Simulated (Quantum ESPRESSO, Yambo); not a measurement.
# Quasiparticle gap of SnS2 (P-3m1) in Yambo, part 2 of 3

Wanted: ground state, empty states, screening and self-energy for SnS2 (P-3m1).

Quantum ESPRESSO 7.5 and Yambo 5.3.0; PBE and many-body steps on it, plane waves. Known limits of the many-body steps: not at the basis limit; no spin-orbit coupling.

So far. Step 2 (Ground state): The gap is indirect, with the least direct gap 0.44 eV higher. Step 3 (Bands along the symmetry lines): The gap is 1.368 eV, −0.076 eV from the run before at this level.

**4. Empty states on the mesh, 6×6×4 mesh, 117 bands**

Level of this step: DFT, PBE, plane waves, norm-conserving pseudopotentials (Quantum ESPRESSO).

The sums over transitions need many empty states on a uniform mesh; this step solves for them.

pw.in

```
&control
  calculation = 'nscf'
  prefix = 'x'
  outdir = 'o'
  pseudo_dir = 'pseudo'
/
&system
  ibrav = 0
  nat = 3
  ntyp = 2
  ecutwfc = 84.0
  nbnd = 117
  force_symmorphic = .true.
/
&electrons
  conv_thr = 1e-9
  electron_maxstep = 80
  diago_full_acc = .true.
  diago_thr_init = 5e-6
/
ATOMIC_SPECIES
  Sn 118.71 Sn.upf
  S 32.06 S.upf
CELL_PARAMETERS angstrom
  3.6455998776 0.0000000284 0.0000000000
  -1.8227999634 3.1571820918 0.0000000000
  0.0000000000 0.0000000000 5.8934000000
ATOMIC_POSITIONS crystal
  Sn 0.0000000000 0.0000000000 0.0000000000
  S 0.3333333333 0.6666666667 0.2527495579
  S 0.6666666667 0.3333333333 0.7472504421
K_POINTS automatic
  6 6 4 0 0 0
```

Run with:

```console
> OMP_NUM_THREADS=1 mpirun -n 4 pw.x -nk 4 -in pw.in > pw.out
```

Output:

```text
[banner, memory and clock lines left out]
Program PWSCF v.7.5 starts

     Atomic positions and unit cell read from directory:
     o/x.save/

     Message from routine setup:
     using ibrav=0 with symmetry is DISCOURAGED, use correct ibrav instead

     G-vector sticks info

     bravais-lattice index     =            0
     lattice parameter (alat)  =       6.8892  a.u.
     unit-cell volume          =     457.7530 (a.u.)^3
     number of atoms/cell      =            3
     number of atomic types    =            2
     number of electrons       =        34.00
     number of Kohn-Sham states=          117
     kinetic-energy cutoff     =      84.0000  Ry
     charge density cutoff     =     336.0000  Ry
     Exchange-correlation= PBE
                           (   1   4   3   4   0   0   0)

     celldm(1)=   6.889185  celldm(2)=   0.000000  celldm(3)=   0.000000
     celldm(4)=   0.000000  celldm(5)=   0.000000  celldm(6)=   0.000000

     crystal axes: (cart. coord. in units of alat)
               a(1) = (   1.000000   0.000000   0.000000 )
               a(2) = (  -0.500000   0.866025   0.000000 )
               a(3) = (   0.000000   0.000000   1.616579 )

     reciprocal axes: (cart. coord. in units 2 pi/alat)
               b(1) = (  1.000000  0.577350 -0.000000 )
               b(2) = ( -0.000000  1.154701  0.000000 )
               b(3) = (  0.000000 -0.000000  0.618590 )
     Pseudo is Norm-conserving + core correction, Zval = 22.0
     Generated using ONCVPSP code by D. R. Hamann
     Using radial grid of 1628 points,  6 beta functions with:
     Pseudo is Norm-conserving + core correction, Zval =  6.0
     Generated using ONCVPSP code by D. R. Hamann
     Using radial grid of 1146 points,  6 beta functions with:
     Sn               22.00   118.71000     Sn( 1.00)
     S                 6.00    32.06000     S ( 1.00)

     12 Sym. Ops., with inversion, found

   Cartesian axes

     site n.     atom                  positions (alat units)
         1        Sn     tau(   1) = (   0.0000000   0.0000000   0.0000000  )
         2        S      tau(   2) = (  -0.0000000   0.5773503   0.4085896  )
         3        S      tau(   3) = (   0.5000000   0.2886751   1.2079893  )

     number of k points=    24
                       cart. coord. in units 2pi/alat
        k(    1) = (   0.0000000   0.0000000   0.0000000), wk =   0.0138889
        k(    2) = (   0.0000000   0.0000000   0.1546476), wk =   0.0277778
        k(    3) = (   0.0000000   0.0000000  -0.3092951), wk =   0.0138889
[...]
[... 12 further rows ...]
        k(   23) = (  -0.0000000   0.3849002  -0.1546476), wk =   0.0833333
        k(   24) = (  -0.1666667   0.4811252  -0.1546476), wk =   0.1666667

     Dense  grid:    47651 G-vectors     FFT dimensions: (  45,  45,  72)

     The potential is recalculated from file :
     o/x.save/charge-density

     Starting wfcs are   21 randomized atomic wfcs +   96 random wfcs

     Band Structure Calculation

     End of band structure calculation

          k = 0.0000 0.0000 0.0000 (  5931 PWs)   bands (ev):

  -121.4968 -77.2761 -77.2761 -77.2676 -13.5095 -13.5095 -13.4680 -13.4415
   -13.4415  -6.3001  -4.2810   1.7480   6.8768   6.8768   7.1263   7.1263
     7.4434   9.3638  11.1719  12.9221  12.9221  16.3131  16.9771  16.9771
[...]
[... 3 further rows ...]
[...]
72.6554  73.1009  73.1009  73.2911  73.5791

          k = 0.0000 0.0000 0.1546 (  5918 PWs)   bands (ev):

[...]
[... 3 further rows ...]
[...]
70.5327  71.2148  71.7363  72.1155  73.0082

          k = 0.0000 0.0000-0.3093 (  5936 PWs)   bands (ev):

[...]
51.8001  51.9774  51.9774  53.9377  53.9377  54.1223  54.8375  55.6018
     [... 3 further rows ...]
    67.3782  68.4685  68.4685  68.6907  68.6907  69.1680  69.6139  69.8941
    69.8941  70.1089  71.1854  71.3827  73.0943

          k =-0.0000 0.1925 0.0000 (  5917 PWs)   bands (ev):

     [... further k-points ...]

     highest occupied, lowest unoccupied level (ev):     7.4434    8.8877

     XML data file, pseudopotentials, collected wavefunctions
```

Wall time 37 s (4 MPI ranks of Arm Neoverse V1, shared host); peak memory 0.46 GiB; 2.5 min of CPU time.

This step gave:

```
gap                                                           : 1.444 eV
k of the valence top                                          : 0, 0, 0
k of the conduction bottom                                    : 0, -0.5, 0.25
least direct gap                                              : 1.885 eV
k points computed                                             : 24
lowest point of the top converged band, above the valence top : 65.5648 eV
```

On this mesh the gap is 1.444 eV.

**5. Conversion and set-up**

This step: Yambo 5.3.0; conversion and set-up on PBE, plane waves, norm-conserving pseudopotentials.

The states are converted to the many-body program's format and the q mesh is built.

Run with:

```console
> (cd o/x.save; p2y > p2y.log; mv SAVE ../..); yambo > setup.log
```

Output:

```text
 Yambo, version 5.3.0

 [02] CORE Variables Setup
 =========================

  [02.01] Unit cells
  ==================

  Cell kind             :  HCP
  Atoms in the cell     :  Sn  S
  number of Sn atoms    :  1
  number of S  atoms    :  2

  List of atomic masses
  Mass of Sn    :  118.7100
  Mass of S     :  32.06000

  List of atomic coordinates    : [cc]
  Sn1       :  0.000000  0.000000  0.000000  order 1
  S1       : -0.313360E-7   3.97747      2.81485     order 2
  S2       :  3.444593  1.988737  8.322062  order 3

  Alat factors          :   6.88919   5.96621  11.13691 [a.u.]
  Direct lattice volume :  457.7530 [a.u.]
  Direct lattice vectors:  A[ 1 ]  A[ 2 ]  A[ 3 ]
   A[ 1 ]:   1.00000     0.899536E-8   0.00000     [iru]
    6.88919     0.536682E-7   0.00000     [cc]
   A[ 2 ]: -0.500000  1.000000  0.000000  [iru]
  -3.444593  5.966209  0.000000  [cc]
   A[ 3 ]:  0.000000  0.000000  1.000000  [iru]
    0.00000   0.00000  11.13691  [cc]

  Recip. lattice volume :  0.541887 [a.u.]
  Recip. lattice vectors:  B[ 1 ]  B[ 2 ]  B[ 3 ]
   B[ 1 ]:  1.000000  0.500000  0.000000  [iku]
   0.912036  0.526564 -0.000000  [cc]
   B[ 2 ]: -0.899536E-8   1.00000      0.00000     [iku]
  -0.820410E-8   1.05313      0.00000     [cc]
   B[ 3 ]:  0.000000  0.000000  1.000000  [iku]
   0.000000 -0.000000  0.564177  [cc]

  [02.02] Symmetries
  ==================

  Inversion symmetry    : yes
  Spatial inversion     : yes
  Inversion index       :   7
  K-space Time-reversal : no
  Magnetic symmetries   : no
  Group table correct   : yes
  Symmetries units      :  [cc]

   [S  1]:   1.0000      0.31582E-24   0.0000      0.18567E-15   1.0000       0.0000       0.0000       0.0000       1.0000
   [S  2]:   1.00000     0.155804E-7   0.00000     0.155835E-7  -1.00000      0.00000      0.00000      0.00000     -1.00000
   [S  3]: -0.500000  0.866025  0.000000 -0.866025 -0.500000  0.000000  0.000000  0.000000  1.000000
[...]
[S 11]:  0.500000  0.866025  0.000000  0.866025 -0.500000  0.000000  0.000000  0.000000  1.000000
   [S 12]:  0.500000 -0.866025  0.000000 -0.866025 -0.500000  0.000000  0.000000  0.000000  1.000000

  [02.03] Reciprocal space
  ========================

  nG shells         :  2195
  nG charge         :   47651
  nG WFs            :   7293
  nC WFs            :   6000
  G-vecs. in first 80 shells:  [ Number ]
     1    3    9   11   23   35   37   43   55
    67   73   85   97   99  111  123  135  147
   159  161  185  197  221  233  245  251  263
[...]
941   965   977   989  1001  1013  1015  1039
  ...
  Shell energy in first 80 shells:  [ mHa ]
[...]
9509.23      9611.09      9755.38      10016.4      10185.4      10305.0      10536.3      10633.2      10695.4
    10720.2      10740.0      11172.8      11187.7      11419.0      11645.3      11680.0      11804.5      11849.1
[...]
K [14]         [rlu]:  0.166667  0.166667  0.250000
         WF components:   5949
  [... 9 further k-points ...]
  K [24]         [rlu]: -0.166667  0.500000 -0.250000
         WF components:   5959

  [02.05] Energies & Occupations
  ==============================

  [X] === General ===
  [X] Electronic Temperature                        :  0.000000  0.000000 [eV K]
  [X] Bosonic    Temperature                        :  0.000000  0.000000 [eV K]
  [X] Finite Temperature mode                       : no
  [X] El. density                                   :  0.50124E+24 [cm-3]
  [X] Fermi Level                                   :  7.443394 [eV]

  [X] === Gaps and Widths ===
  [X] Conduction Band Min                           :  1.444298 [eV]
  [X] Valence Band Max                              :  0.000000 [eV]
  [X] Filled Bands                                  :  17
  [X] Empty Bands                                   :   18  117
  [X] Direct Gap                                    :  1.885129 [eV]
  [X] Direct Gap localized at k                     :  11
  [X] Indirect Gap                                  :  1.444298 [eV]
  [X] Indirect Gap between kpts                     :   1  11
  [X] Last valence band width                       :  1.427714 [eV]
  [X] 1st conduction band width                     :  1.684421 [eV]

  E @ K [ 1]:  [eV]
  -128.9401  -84.7195  -84.7195  -84.7109  -20.9529  -20.9529  -20.9114  -20.8849
[...]
occ @ K [ 1]
[...]
E @ K [ 2]:  [eV]
[...]
occ @ K [ 2]
[...]
E @ K [ 3]:  [eV]
[...]
occ @ K [ 3]
[...]
E @ K [ 8]:  [eV]
[...]
occ @ K [ 8]
[...]
E @ K [ 9]:  [eV]
[...]
occ @ K [ 9]
[...]
E @ K [10]:  [eV]
[...]
occ @ K [10]
[...]
E @ K [11]:  [eV]
[...]
occ @ K [11]
[...]
E @ K [12]:  [eV]
[...]
occ @ K [12]
[...]
E @ K [13]:  [eV]
[...]
occ @ K [13]
[...]
E @ K [14]:  [eV]
[...]
occ @ K [14]
[...]
[... 9 further k-points ...]
  E @ K [24]:  [eV]
[...]
occ @ K [24]
[...]
0.000000  0.000000  0.000000  0.000000  0.000000  0.000000  0.000000  0.000000
   0.000000  0.000000  0.000000  0.000000  0.000000  0.000000  0.000000  0.000000

 [03] Transferred momenta grid and indexing
 ==========================================

 IBZ Q-points                                      :  24
 BZ  Q-points                                      :  144

 K/Q-points units:
 rlu = crystal or reduced units; cc = cartesian coordinates; iku = interal k-units

 Q [ 1]         [rlu]:  0.000000  0.000000  0.000000
 Q [ 2]         [rlu]:  0.000000  0.000000  0.250000
 Q [ 3]         [rlu]:  0.000000  0.000000 -0.500000
[...]
Q [ 8]         [rlu]:  0.71465E-16  0.33333      0.25000
 Q [ 9]         [rlu]:  0.71465E-16  0.33333     -0.50000
 Q [10]         [rlu]: -0.10720E-15 -0.50000       0.0000
     [... 12 further rows ...]
 Q [23]         [rlu]:  0.71465E-16  0.33333     -0.25000
 Q [24]         [rlu]: -0.166667  0.500000 -0.250000

  [03.01] X indexes
  =================

   [03.01.01] Sigma indexes
   ========================

 [06] Game Over & Game summary
```

(Part 2 of 3 ends here.)

[Paths, hosts, dates, memory and timing lines, banners, echoed tables and standing remarks are left out of the program output.]

[Logs are printed without paths, hosts, clocks, repeated set-up lines and the standing remarks that a program may print on its own settings, such as how far it seeks lower states.]

[Runs of the session that timed out or met a known fault of the program may be left out.]

[Hosts, paths, dates, database ids (printed as entryN), source tags and the programs' standing remarks are cut or masked in the printed files.]
